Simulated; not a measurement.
# Charge state −1 of W_Ga in GaN (F-43m), part 2 of 2

How does the lattice of GaN (F-43m) respond to W_Ga at charge −1, and which states lie at the filling edge? The model is a cell of 54 host atoms with 1 Ga taken out and 1 W put in.

Plane-wave PAW DFT, r2SCAN; relaxation and single points of a defect supercell at fixed charge in a uniform background.

So far: Starting point; Relaxation, r2SCAN.

## (3) Single point on the relaxed structure

Level of this step: plane-wave PAW DFT, r2SCAN; single point of a charged defect supercell on the structure relaxed with r2SCAN; PAW set soft_1.

This run also reports how far each state near the gap is spread, and the spin density at the nuclei.

File qm1_M4.point/input.yaml:

```yaml
crystal:
  checkpoint: "../qm1_M4.relax.run"
  host: checkpoint
total_charge: -1
basis:
  ecutwfc: 500
  xc_grid: 2
hamiltonian:
  xc: r2scan
  pseudopotentials: { kind: paw, paw: { folder: soft_1 } }
kpoints:
  mp_grid: { grid: [2, 2, 2], shift: [0.5, 0.5, 0.5] }
magnetization:
  spin_polarized: true
  initial_magnetization: 4
  spin_locking: { lock_magnetization: hard }
scf:
  occupations: { method: fermi_dirac, width: 0.01 }
  max_iter: 100
output:
  forces: true
  eigenvalues: true
  charged_corrections:
    epsilon: 6.0
    static_epsilon: 10.56
    defect_position: [0.333333, 0.666667, 0.666667]
  eigenstates: { localisation: true }
  populations: true
  efg: {}
  band_densities: [{ bands: [v1, v1] }, { bands: [c1, c1] }]
  write_density: true
  write_potential: true
  volumetric_format: npy
  elf: true
checkpoint:
  read: "../qm1_M4.relax.run"
  write: "../qm1_M4.point.run"
  compress: false
  write_wavefunctions: false
  write_every: 100000
```

Run with:

```console
> dft run input.yaml --threads 4 --pin off --max-ram 15073MiB --backend cpu --events-out ev --progress --plain --runs-dir out
```

Numbers of over 12 decimals in the logs are rounded to 6 here.

Output:

```text
[...]
crystal.checkpoint: the structure is that of <dir>, a `relax` run, at its step 6: its result, under r2scan at a charge of -1 e; 54 atoms read, 1 with a starting moment; crystal.structure_sha256 for this input is
W: output.efg is read without spin–orbit coupling, which moves field gradients at and beside such atoms by some per cent and up to a factor of two; PAW files take it under magnetization.noncollinear and magnetization.spin_orbit
[...]
Crystal: 54 atoms, lattice volume = 614.353 Å³
Basis set: ecut = 500 eV, 15593 PW (Γ), exchange–correlation on 144×144×144 points (8 copies of the dense FFT grid, shifted against one another)
Bands: 300, of which v1, the nominal top of the filled ones, is band 244 counted from 1 (243 counted from 0)
Symmetry: 1 space group operations
[...]
k-points: 4 of 8 (time reversal used)
[...]
Stability of the state it starts from, as read at its close in the collinear treatment: not read, because the mixer in use, unlike msr1, does not test its closes by its own steps (another_mixer); its run was given moments
Starting moments: Σ|m| = 4 μB on 1 of 54 sites; this step starts from the density that it was given
[...]
SCF iter   2: F=-119352.744647 eV  HF=-119352.744647 eV  |F-HF|=2.09e-8  |Δ(HF+E_count)|=   2.03e-8  Δρ=1.15e-6 (↑1.15e-6 ↓1.15e-6)  dr2=2.09e-8  dr2_τ=1.75e-10  dr2_m=4.83e-12  M=4.000 μB ∫|m|=4.112 μB  ethr=6.91e-12  ⟨swp⟩=6.0  Hψ=11228  notcnv=0
SCF 1 converged in 2 iterations: F = -119352.744647 eV  dr2 = 2.09e-8
[...]
this state was not tested for a lower state beside it, because the mixer in use, unlike msr1, does not test its closes by its own steps (another_mixer; see scf.mixing.algorithm and scf.lower_state_search)
SCF converged after 2 iterations
Magnetization: 4.0000 μB (246.0000 up, 242.0000 down)
Absolute magnetization: 4.1071 μB (∫|ρ↑−ρ↓|, with the PAW one-centre terms)
[...]
Per-site moments (μB) at R_I (Å): [(0.0014764, 0.802777), (0.00860264, 0.802035), (0.00204785, 0.797863), [... 51 left out ...]
Free energy (F): -119352.744647 eV
[...]
Internal energy: -119352.744647 eV  (E = F + TS)
E sigma→0 (E₀):  -119352.744647 eV
Fermi energy:    12.797643 (↑ 13.234319, ↓ 11.074809) eV
[...]
--- Forces (eV/Å), atoms counted from 1 ---
  atom   1  Ga     0.00257910    -0.00167327     0.00044614
  atom   2  N     -0.00180431     0.00067630    -0.00251577
  [... 14 atoms left out ...]
  atom  17  Ga     0.00813683    -0.00893361    -0.00361866
  atom  18  N     -0.00220801     0.00280905    -0.00519264
  [... 4 atoms left out ...]
  atom  23  Ga     0.00224140    -0.00568261    -0.00069593
  [... 5 atoms left out ...]
  atom  29  Ga    -0.00477497     0.00454932    -0.01125350
  atom  30  N      0.00296792     0.00047002    -0.00565847
  atom  31  Ga     0.00823346     0.00487454    -0.00357533
  [... 1 atom left out ...]
  atom  33  Ga     0.01036029     0.00448968    -0.00166414
  atom  34  N     -0.00679366    -0.01008661     0.00768541
  atom  35  W     -0.00554486    -0.00569582     0.00974433
  atom  36  N      0.00480148     0.00361736     0.00019179
  [... 18 atoms left out ...]
  max |Σ_I F_I| component: 4.40e-3 eV/Å
--- PAW observables at the nuclei: V_zz in 10²¹ V/m², potentials from the cell's mean, atoms counted from 1 ---
  [... 32 lines on atoms farther from the defect left out ...]
  atom  17  Ga V_zz =    +1.279841   η = 0.8807   by run symmetry: allowed
            electrostatic potential = -4135.691507 V   contact ρ = 191344.440736 e/Å³   contact ρ_s (e/Å³): all electrons +0.644027, valence +0.610275
  atom  18  N  V_zz =    -2.039696   η = 0.5493   by run symmetry: allowed
[...]
atom  23  Ga V_zz =    +1.328736   η = 0.9491   by run symmetry: allowed
[...]
atom  29  Ga V_zz =    +1.265910   η = 0.9007   by run symmetry: allowed
[...]
atom  30  N  V_zz =    -2.036707   η = 0.5506   by run symmetry: allowed
[...]
atom  31  Ga V_zz =    -1.334549   η = 0.9760   by run symmetry: allowed
[...]
atom  33  Ga V_zz =    +1.252525   η = 0.9238   by run symmetry: allowed
[...]
atom  34  N  V_zz =    -2.015942   η = 0.5575   by run symmetry: allowed
[...]
atom  35  W  V_zz =    -8.548024   η = 0.0323   by run symmetry: allowed
[...]
atom  36  N  V_zz =    -1.818925   η = 0.0009   by run symmetry: allowed
[...]
--- Charged-cell corrections in eV (Makov–Payne, q = -1.000 e, ε = 6.000 of the electrons, 10.560 with the ions) ---
[...]
E_corr1          = +0.407697  (monopole, q²α_M/2εL)
  F Makov-Payne    = n/a  (the rows are of the electrons' constant alone; dft place-levels tells what screens the charge)
[...]
--- Band table (eV; the first three rows and the last of 8) ---
[...]
[... further k-points left out ...]
--- Löwdin populations: 54 sites ---
  site symbol       q [e]    m [muB]
     0     Ga     12.1791     0.0074
     1      N      5.8163     0.0101
  [... 14 atoms left out ...]
    16     Ga     12.2333     0.0752
    17      N      5.7714     0.0406
  [... 4 atoms left out ...]
    22     Ga     12.2052     0.0294
  [... 5 atoms left out ...]
    28     Ga     12.2331     0.0750
    29      N      5.7715     0.0405
    30     Ga     12.2055     0.0296
  [... 1 atom left out ...]
    32     Ga     12.2322     0.0739
    33      N      5.7717     0.0401
    34      W     12.9537     2.4640
    35      N      5.8362     0.1159
  [... 18 atoms left out ...]
  spilling = 0.001955 (of n_electrons = 488.000000)
--- Band densities, each state counted as filled ---
  window                                       electrons  max residual (eV)  cut levels
  bands: [v1, v1]                    1.000000 + 1.000000             3.9e-5           0
  bands: [c1, c1]                    1.000000 + 1.000000             3.4e-5           0
```

Elapsed: 1.8 min, on 4 threads of Arm Neoverse V2, shared host; peak memory 5 GiB.

From eigenstates.tsv, first k-point; energies on the run's zero. The participation number counts the atoms that a state is spread over, of 54; bands count from 0.

```csv
spin,band,energy (eV),occupation,participation,largest share on,share
down,236,8.903,1.00,31.2,N10,0.07
down,237,8.912,1.00,30.5,N32,0.05
down,238,9.123,1.00,33.7,N32,0.06
down,239,9.124,1.00,33.6,N54,0.06
down,240,9.567,1.00,30.0,N54,0.05
down,241,9.568,1.00,30.0,N32,0.05
down,242,12.575,0.00,52.9,N10,0.02
down,243,13.853,0.00,14.4,W35,0.22
down,244,13.884,0.00,5.9,W35,0.40
down,245,13.888,0.00,5.9,W35,0.40
down,246,14.235,0.00,6.5,W35,0.37
up,240,9.522,1.00,29.8,N40,0.05
up,241,9.523,1.00,29.8,N2,0.05
up,242,11.748,1.00,2.6,W35,0.60
up,243,11.753,1.00,2.6,W35,0.60
up,244,12.117,1.00,13.4,W35,0.22
up,245,12.646,1.00,32.6,W35,0.12
up,246,13.445,0.00,6.6,W35,0.36
up,247,13.447,0.00,6.5,W35,0.36
up,248,14.196,0.00,50.8,Ga9,0.04
up,249,14.372,0.00,47.2,Ga37,0.04
up,250,14.537,0.00,48.6,Ga9,0.04
```

Under r2SCAN at the first k-point of a 2×2×2 shifted mesh, the highest filled state is spin up, spread over 33 of 54 atoms, and the lowest empty one, 0.07 eV below it, is spin down, spread over 53 of 54 atoms.

Valence electrons by atom (Löwdin), nearest atoms first, with the excess over far atoms of the same element, which can also hold differences between inequivalent host sites (the log counts sites from 0):

```csv
atom,distance from the centre (Å),electrons,excess
W35,0.22,12.954,-
N36,1.98,5.836,0.017
N34,2.08,5.772,-0.047
N18,2.08,5.771,-0.048
N30,2.08,5.771,-0.047
Ga17,3.15,12.233,0.052
Ga29,3.16,12.233,0.052
Ga33,3.16,12.232,0.051
```

The largest moments in the atoms' spheres: W35 1.11, N36 0.08, N18 0.04, N30 0.04, N34 0.04, N12 0.04 μB.

Isotropic hyperfine couplings from the contact spin densities (Fermi contact term with core polarisation, no dipolar part), the largest:

```csv
atom,isotope,distance from the centre (Å),contact spin density (e/Å³),A (MHz)
Ga47,69Ga,3.21,1.34,53.6
Ga5,69Ga,3.21,1.34,53.5
Ga51,69Ga,3.21,1.34,53.5
Ga21,69Ga,3.21,1.34,53.4
Ga13,69Ga,3.21,1.34,53.2
Ga25,69Ga,3.21,1.34,53.2
Ga53,69Ga,3.18,1.04,41.5
Ga23,69Ga,3.18,1.04,41.4
Ga31,69Ga,3.18,1.03,41.2
W35,183W,0.22,3.93,27.4
```

Spin density in the ac plane at fractional y = 0.667, through the centre, with atoms of Ga and W within 0.45 Å of it.

Values in e/Å³, 13 rows by 16 columns, each cell a mean:
```
0.00 0.00 0.01 0.01 0.00 0.00 0.00 0.01 0.00 0.00 0.00 0.00 0.00 0.00 0.00 0.01
0.01 0.00 0.01 0.02 0.02 0.00 0.01 0.01 0.01 0.00 0.00 0.00 0.00 0.00 0.00 0.01
0.01 0.00 0.00 0.06 0.13 0.05 0.01 0.02 0.01 0.01 0.00 0.00 0.00 0.00 0.00 0.01
0.01 0.00 0.01 0.13 0.31 0.33 0.09 0.01 0.00 0.01 0.00 0.00 0.00 0.00 0.00 0.01
0.01 0.01 0.04 0.19 0.37 0.32 0.36 0.10 0.01 0.00 0.00 0.00 0.00 0.00 0.00 0.01
0.00 0.00 0.03 0.11 0.24 0.29 0.19 0.10 0.03 0.01 0.00 0.00 0.00 0.00 0.00 0.00
0.00 0.01 0.00 0.02 0.06 0.05 0.02 0.01 0.01 0.01 0.00 0.00 0.00 0.00 0.00 0.00
0.00 0.00 0.01 0.00 0.01 0.01 0.00 0.00 0.00 0.01 0.00 0.00 0.00 0.00 0.00 0.00
0.00 0.00 0.00 0.00 0.00 0.02 0.01 0.01 0.01 0.01 0.00 0.00 0.00 0.00 0.00 0.00
0.00 0.00 0.00 0.00 0.00 0.00 0.00 0.01 0.01 0.01 0.01 0.00 0.00 0.00 0.00 0.00
0.00 0.00 0.00 0.00 0.00 0.00 0.00 0.00 0.00 0.00 0.00 0.00 0.00 0.00 0.00 0.00
0.00 0.00 0.00 0.00 0.00 0.00 0.00 0.00 0.00 0.00 0.00 0.00 0.00 0.00 0.00 0.00
0.00 0.00 0.00 0.00 0.00 0.00 0.00 0.00 0.00 0.00 0.00 0.00 0.00 0.00 0.00 0.00
```
Columns run along a (9.5 Å), rows up along c (9.5 Å). Atoms in or near the plane, at fractional coordinates: Ga at (0.00, 0.00), Ga at (0.00, 0.33), Ga at (0.00, 0.66), Ga at (0.33, 0.00), Ga at (0.33, 0.34), W at (0.32, 0.66), Ga at (0.67, 0.00), Ga at (0.67, 0.33), Ga at (0.67, 0.67).

Valence density in the ac plane at fractional y = 0.667, through the centre, with atoms of Ga and W within 0.45 Å of it. It is the smooth field of the valence electrons, not physical close to the nuclei.

Values in e/Å³, 13 rows by 16 columns, each cell a mean:
```
10  1  0  0  1 11  4  0  0  0  6  8  1  0  0  2
 0  1  0  0  0  0  1  0  0  0  0  1  0  0  0  0
 0  1  1  0  0  0  1  1  0  0  0  1  1  1  0  0
 5  1  1  1  4  3  1  1  1  1 10  2  1  1  1  6
22  2  0  1  4  5  3  0  0  1 16 12  1  0  0  7
 1  1  0  0  1  2  2  0  0  0  0  1  0  0  0  0
 0  1  1  0  0  0  1  1  0  0  0  1  1  0  0  0
 1  1  1  1  2  3  1  1  1  1  3  1  1  1  1  3
22  1  0  0  4 27  4  0  0  1 20 13  1  0  0 11
 4  1  0  0  0  2  2  0  0  0  1  4  1  0  0  1
 0  1  0  0  0  0  1  1  0  0  0  1  1  0  0  0
 1  1  1  0  1  1  1  1  1  0  1  1  1  1  0  1
16  1  0  0  4 21  2  1  0  1 20  7  1  0  1 13
```
Columns run along a (9.5 Å), rows up along c (9.5 Å). Atoms in or near the plane, at fractional coordinates: Ga at (0.00, 0.00), Ga at (0.00, 0.33), Ga at (0.00, 0.66), Ga at (0.33, 0.00), Ga at (0.33, 0.34), W at (0.32, 0.66), Ga at (0.67, 0.00), Ga at (0.67, 0.33), Ga at (0.67, 0.67).

Electrostatic potential energy in the ac plane at fractional y = 0.667, through the centre, with atoms of Ga and W within 0.45 Å of it. With pseudopotentials it is smooth inside the atoms' cores, unlike the true potential.

Ten even steps from '0' (-14 eV) to '9' (51 eV), each cell a mean:
```
983233326983233326983233326
332234332443234332442234332
322334433222334433222334443
333333334333334333333334334
332333333332233333332233333
233232101233223222232123222
522331000013333258623333247
972332000001343259962333249
984233100000234326983233326
443233310000234332342234332
222334432001233433222334433
333334333323333333333333333
332233333333333333332233333
232233222233233222232123222
523333258623333247632333247
962333259962333249972333249
983233326983233326984233326
342233332342234332443233332
222334433222334433222333333
333334334333334333333333333
332233333332233333332233323
232123222232123222232123222
632333247523333257523333258
962333249962333259962333259
```
Columns run along a (9.5 Å; values clipped at the 3rd and 97th percentile), rows up along c (9.5 Å). Atoms in or near the plane, at fractional coordinates: Ga at (0.00, 0.00), Ga at (0.00, 0.33), Ga at (0.00, 0.66), Ga at (0.33, 0.00), Ga at (0.33, 0.34), W at (0.32, 0.66), Ga at (0.67, 0.00), Ga at (0.67, 0.33), Ga at (0.67, 0.67).

From the caveats of place-levels on the r2SCAN run of this state at a 2×2×2 shifted mesh, each cut to its opening words:

- charge −1 (4 μB): it parts from the run at its places by a charge that spreads by about 1.6 Å along one vector (1.3 Å or more is wide), by its potential at epsilon 6, taken for [...]
- charge −1 (4 μB): a band-filling correction moves a carrier to the host's band edge, which changes its energy by -1.321 eV
- charge −1 (4 μB): its alignment with the host at atomic sites is doubtful: the mean over the far sites moves by +0.0988 eV from their farther parts to their nearer, more than [...]
- charge −1 (4 μB): its moments are held at its close (magnetization.spin_locking), by a field of 0.222 eV a Bohr magneton, and its energy and levels are of the state that this [...]
- charge −1 (4 μB): flagged: stability check not made

## (4) Summary of results

```yaml
charge: −1
total_moment: 4.00 μB, locked in the input
energy_gained_in_the_first_finished_relaxation_of_this_state_as_set_up: 1.61 eV, from the randomly displaced start
largest_displacement_from_the_ideal_sites: 0.22 Å
neighbours_of_w35: N 2.02, N 2.02, N 2.03, N 2.20, Ga 2.98, Ga 2.98, Ga 2.99 Å
move_of_w35_off_its_site: 0.22 Å
highest_filled_state_at_the_first_k_point: spin up, spread over 33 of 54 atoms
lowest_empty_state_at_the_first_k_point: 0.07 eV below it, spin down, spread over 53 of 54 atoms
```

At charge −1 the cell relaxes by 1.61 eV from its start (a figure that depends in part on that start) in its first finished relaxation; after the last one (r2SCAN) atoms stand up to 0.22 Å from the ideal sites; at the first k-point the highest filled state is spread over 33 of 54 atoms and the lowest empty one lies 0.07 eV below it. place-levels (r2SCAN) holds charge −1 at 4 μB (lowest), 2 μB (0.08 eV over the lowest) and 0 μB (0.37 eV over the lowest), and puts (0/−1) at 2.73 eV (with band filling) above the valence top, with a gap of 2.17 eV. The energy fell by 1.612 eV from the randomly displaced start; against the sites as typed, W35 ends farthest off, by 0.22 Å, once the mean shift is taken out. Against a neutral run at the same places, place-levels reads the difference in charge as wide (1.62 Å where it is widest against the cell, wide from 1.35 Å); the carrier so read can be that of either run. Under r2SCAN at a 2×2×2 shifted mesh, the place-levels run that reads this state adds a band-filling term of -1.32 eV, which it does where it finds carriers beyond a band edge of the host. Limits: r2SCAN makes the gap too small and tends to spread out bound carriers; spin–orbit coupling, which can matter with heavy atoms, is left out.

[Logs are printed without paths, hosts, clocks, repeated set-up lines and the standing remarks that a program may print on its own settings, such as how far it seeks lower states.]

[Hosts, paths, dates, database ids (printed as entryN), source tags and the programs' standing remarks are cut or masked in the printed files.]

[A defect's name tells the site on which it was built; relaxed atoms can leave that site.]

[For some hosts the program warned that the k-mesh of the response run may be too coarse for force constants and the static dielectric constant; such warnings are not shown here.]
